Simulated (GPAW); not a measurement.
## How SnS2 (Berndtite-2T) absorbs and reflects light

Symmetry: P-3m1, No. 164, trigonal system. Conventional cell: a = 3.639 Å, b = 3.639 Å, c = 5.868 Å, α = 90.00°, β = 90.00°, γ = 120.00°. Nearest to Sn lie 6 S at 2.56 Å. Nearest to S lie 3 Sn at 2.56 Å. Farther neighbours and most contacts between anions are not listed.

- method: DFT, PBE, plane-wave PAW (GPAW data sets), scalar-relativistic, RPA, optical limit (and 1 further level or step)
- program: GPAW 26.7.0
- settings of one run: response mesh 12×12×5, line width 0.15 eV, local field cutoff 50 eV, cutoff 500 eV, RPA kernel
- cost: 2 runs, 4.2 min in all on 1 thread of Arm Neoverse V2, shared host (the runs of this entry)
- notes: The database entry behind the starting cell differs from later determinations by our own check (c about 0.5 % short). Excitons and phonon-assisted transitions are missing; PBE gaps are as a rule too small, which pulls the onset down and ε∞ up. Distinct maxima of Im ε, read by a parabola through the highest points, lie at 4.90 eV (13), 5.51 eV (14) and 8.92 eV (4.0) for E ∥ x. Spin-orbit coupling is left out although heavy atoms are present.
- electronic dielectric constant ε∞, mean over x, y and z (by symmetry where fewer were run) (RPA): 7.23
- main peak of Im epsilon, first axis: 5.51 eV

At this level (PBE, RPA) SnS2 has a mean ε∞ = 7.23 and n = 2.86 at 1550 nm (E ∥ x), and Im ε peaks at 5.5 eV (E ∥ x). On the mesh the gap is 1.47 eV and the least direct gap 1.96 eV, so on this mesh the band edges lie at different points.

[Hosts, paths, dates, database ids (printed as entryN), source tags and the programs' standing remarks are cut or masked in the printed files.]
